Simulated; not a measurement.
## Predicting a coupling of RbFeF3 from a short series in isotropic strain

One exchange coupling of RbFeF3 was computed for several values of isotropic strain. Fit a simple law to all rows but one, and predict the row left out.

Method: PBEsol with U = 4.5 eV on Fe d; plane-wave spin-polarised DFT, collinear, PAW, exchange couplings from one run's states; PAW set soft_1.

### Step 1. Starting point

The structure is cubic, space group Pm-3m (No. 221). Conventional cell: a = 4.221 Å, b = 4.221 Å, c = 4.221 Å, α = 90.00°, β = 90.00°, γ = 90.00°. Rb has 12 F at 2.98 Å nearest. Nearest to Fe lie 6 F at 2.11 Å. Nearest to F lie 2 Fe at 2.11 Å and 4 Rb at 2.98 Å. Farther neighbours and most contacts between anions are not listed.

### Step 2. The reference run

input.yaml

```yaml
crystal:
  lattice:
    - [8.44139, 0.0, 0.0]
    - [4.220695, 4.220695, 0.0]
    - [4.220695, 0.0, 4.220695]
  atoms:
    - { symbol: Rb, position: [0.0, 0.0, 0.0] }
    - { symbol: Rb, position: [0.5, 0.0, 0.0] }
    - { symbol: Fe, position: [0.75, 0.5, 0.5], spin: 3.5 }
    - { symbol: Fe, position: [0.25, 0.5, 0.5], spin: -3.5 }
    - { symbol: F, position: [0.5, 0.5, 0.5] }
    - { symbol: F, position: [0.0, 0.5, 0.5] }
    - { symbol: F, position: [0.0, 0.0, 0.5] }
    - { symbol: F, position: [0.5, 0.0, 0.5] }
    - { symbol: F, position: [0.0, 0.5, 0.0] }
    - { symbol: F, position: [0.5, 0.5, 0.0] }
magnetization:
  spin_polarized: true
kpoints:
  mp_grid: { grid: [3, 6, 6] }
  band_path:
    path:
      - [0.0, 0.0, 0.0]
      - [0.0, 0.5, 0.0]
      - [0.25, 0.625, 0.25]
      - [0.75, 0.75, 0.375]
      - [0.0, 0.0, 0.0]
      - [0.5, 0.5, 0.5]
      - [0.5, 0.75, 0.25]
    npoints: 11
hamiltonian:
  xc: pbesol
  hubbard:
    sites: [{ species: Fe, l: d, u_eff: 4.5, starting_ns: occupation_matrices }]
    projectors: ortho-atomic
  pseudopotentials: { kind: paw, paw: { folder: soft_1 }, xc_functional: pbe }
scf:
  occupations: { method: fermi_dirac, width: 0.05 }
  lower_state_search: "off"
output:
  write_bands: true
  eigenstates:
    nscf_kmesh: { grid: [3, 6, 6] }
    top_band: c92
    exchange_couplings: { magnetic: [{ species: Fe }] }
checkpoint:
  read: ground.run
```

Command:

```console
dft run input.yaml --threads 4 --pin off --max-ram 8192MiB --backend cpu --events-out ev --progress --plain --runs-dir out
```

Numbers of over 12 decimals in the logs are rounded to 6 here.

The program printed:

```text
[...]
k-point 0 ↑: bands = [... 42 lower, 3.3791, 3.8018, 4.1626, 5.5781, 9.1465, 9.6526, 9.7809, 10.4719, ... 10 higher]
  k-point 1 ↑: bands = [... 42 lower, 3.5080, 3.8183, 4.1598, 5.5679, 9.5835, 9.6791, 9.7867, 10.3919, ... 10 higher]
  k-point 2 ↑: bands = [... 42 lower, 3.6060, 3.6716, 4.1182, 5.5652, 9.6505, 9.8064, 10.0091, 10.9409, ... 10 higher]
  k-point 39 ↓: bands = [... 42 lower, 3.7351, 3.7780, 4.1096, 5.5686, 9.6236, 9.8081, 10.1650, 10.9333, ... 10 higher]
Occupation matrices written to <dir>
[key lines of the parts left out:]
SCF converged after 11 iterations
Magnetization: 0.0000 μB (46.0000 up, 46.0000 down)
Free energy (F): -20138.679857 eV
Fermi energy:    7.467746 eV
```

The job ended after 5.1 min (4 threads of Arm Neoverse V1, shared host; peak memory 1.9 GiB; 20 min of CPU time).

The state is antiferromagnetic, the couplings are taken by the formula for constrained moments, and E = −Σ J_ij e_i·e_j over ordered pairs of unit vectors. The series follows the Fe–Fe pairs at 4.22 Å that are the strongest in this run. The other runs scale the cell and the atoms with it by 1 + ε, without relaxing, and converge the same order anew.

### Step 3. The series

| strain ε (%) | J (meV) | mean-field temperature (K) | largest moment (μB) | cheapest rotation on the mesh | gap |
| --- | --- | --- | --- | --- | --- |
| -4 | -4.38 | 201 | 3.40 | not negative | open |
| -2 | -3.379 | 155 | 3.44 | not negative | open |
| -1 | ? | ? | ? | ? | ? |
| 0 | -2.605 | 119 | 3.48 | not negative | open |
| +1 | -2.189 | 99.2 | 3.49 | not negative | open |
| +2 | -1.913 | 86.4 | 3.51 | not negative | open |
| +4 | -1.438 | 64.5 | 3.55 | not negative | open |

The cheapest rotation is the lowest energy of a small turn of the moments; a negative one marks a state that is not the lowest by its couplings. Wanted: J at strain ε = -1 %.

### Step 4. The fit

J is a net of several terms, and no law is assured; as a first guess try a power of the distance, |J| ∝ d^(−n), a straight line of ln|J| against ln(1 + ε): ln|J| = a + b ln(1 + ε), with n = −b.

| x = ln(1 + ε) | y = ln\|J\| | x − x̄ | y − ȳ | fit |
| --- | --- | --- | --- | --- |
| -0.04082 | 1.477 | -0.0421 | 0.569 | 1.497 |
| -0.02020 | 1.218 | -0.0215 | 0.310 | 1.209 |
| 0 | 0.9574 | -0.00132 | 0.0495 | 0.9264 |
| 0.009950 | 0.7834 | 0.00863 | -0.124 | 0.7873 |
| 0.01980 | 0.6487 | 0.0185 | -0.259 | 0.6496 |
| 0.03922 | 0.3633 | 0.0379 | -0.545 | 0.3782 |

With x̄ = 0.001325 and ȳ = 0.9079, least squares gives b = Σ(x − x̄)(y − ȳ)/Σ(x − x̄)² = -13.98 and a = ȳ − b x̄ = 0.9264. At x = -0.01005 the line gives y = 1.067, so J = -2.91 meV.

### Step 5. What came out

```
J predicted by the fit                     : -2.91 meV
J of the withheld run                      : -2.97 meV
mean-field temperature of the withheld run : 135 K
largest moment of the withheld run         : 3.46 μB
its cheapest rotation and gap              : not negative, open
```

In words: The fit predicts -2.91 meV, and the withheld run gave -2.97 meV: a miss of 2.1 %. The line holds the rows used within 4 % of J.

Caveats: Leaving out the upper third of the empty bands moves the rigid couplings by up to 4.7 % in these runs, a measure of how firm the rows are. Computed site moments are counted inside spheres whose size follows the cell. Atoms were strained with the cell and not relaxed. Temperatures are mean-field values for classical spins, which lie above the model's own transition. Against total energies, these couplings put the other orders at 9.9 meV («antiferro q=(0,1/2,1/2) +−», self-consistent 9.5), 20 meV («antiferro q=(0,0,1/2) +−», self-consistent 20) and 31 meV («ferro +», self-consistent 31) a magnetic atom above «antiferro q=(1/2,1/2,1/2) +−» (free energies at a smearing of 0.05 eV; pairs out to 10.3 Å, the last 1 Å of which moves the sums by up to 0.0077 meV; q in fractions of the reciprocal vectors of the smallest cell). The cell is a computed entry of a database, at its computed volume; whether it is the phase that this substance takes at low temperature was not checked, so the results belong to this structure alone. The program's own search for lower states was off in the run that this rests on.

[Logs and program files are shortened in this print: banners, set-up blocks, solver, clock and traceback lines can be left out without a mark of their own.]

[Logs are printed without paths, hosts, clocks, repeated set-up lines and the standing remarks that a program may print on its own settings, such as how far it seeks lower states.]

[Hosts, paths, dates, database ids (printed as entryN), source tags and the programs' standing remarks are cut or masked in the printed files.]

[Where a cell is said to come from a database of computed structures, the database is the Materials Project.]
